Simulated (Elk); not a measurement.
Planning a run of Elk 11.2.3 (patched build) on BeTe (F-43m). The input:

```
tasks
  185
  186
  187

xctype
  20

rgkmax
  8.5

gmaxvr
  18.0

lmaxapw
  10

lmaxo
  8

nxlo
  2

lorbcnd
  .true.

autolinengy
  .true.

tshift
  .false.

spinorb
  .true.

ngridk
  4 4 4

vkloff
  0.05 0.15 0.25

nempty
  10

swidth
  0.00551

scissor
  0.02164

gmaxrf
  2.5

wplot
  264 100 0
  0.0 0.4861

optcomp
  1 1
  2 2
  3 3

nvbse
  6

ncbse
  6

hdbse
  .false.

sppath
  './'

avec
  -0.0000000000 5.3506816417 5.3506816417
  5.3506816417 -0.0000000000 5.3506816417
  5.3506816417 5.3506816417 -0.0000000000

atoms
  2
  'Be.in'
  1
  0.0000000000 0.0000000000 0.0000000000
  'Te.in'
  1
  0.7500000000 0.7500000000 0.7500000000
```

```sh
OMP_NUM_THREADS=16 elk > log
```

Q: How long will it take on 16 threads of Intel Xeon Platinum 8488C (Sapphire Rapids), shared host, and how much memory?

It took 46 s; on shared hardware allow 23 s to 92 s. Peak host memory was 0.79 GiB.

The kernel grows as the square of the matrix size, and full diagonalisation as its cube.

[Paths, hosts, dates, memory and timing lines, banners, echoed tables and standing remarks are left out of the program output.]

[Logs are printed without paths, hosts, clocks, repeated set-up lines and the standing remarks that a program may print on its own settings, such as how far it seeks lower states.]

[Runs of the session that timed out or met a known fault of the program may be left out.]

[Hosts, paths, dates, database ids (printed as entryN), source tags and the programs' standing remarks are cut or masked in the printed files.]
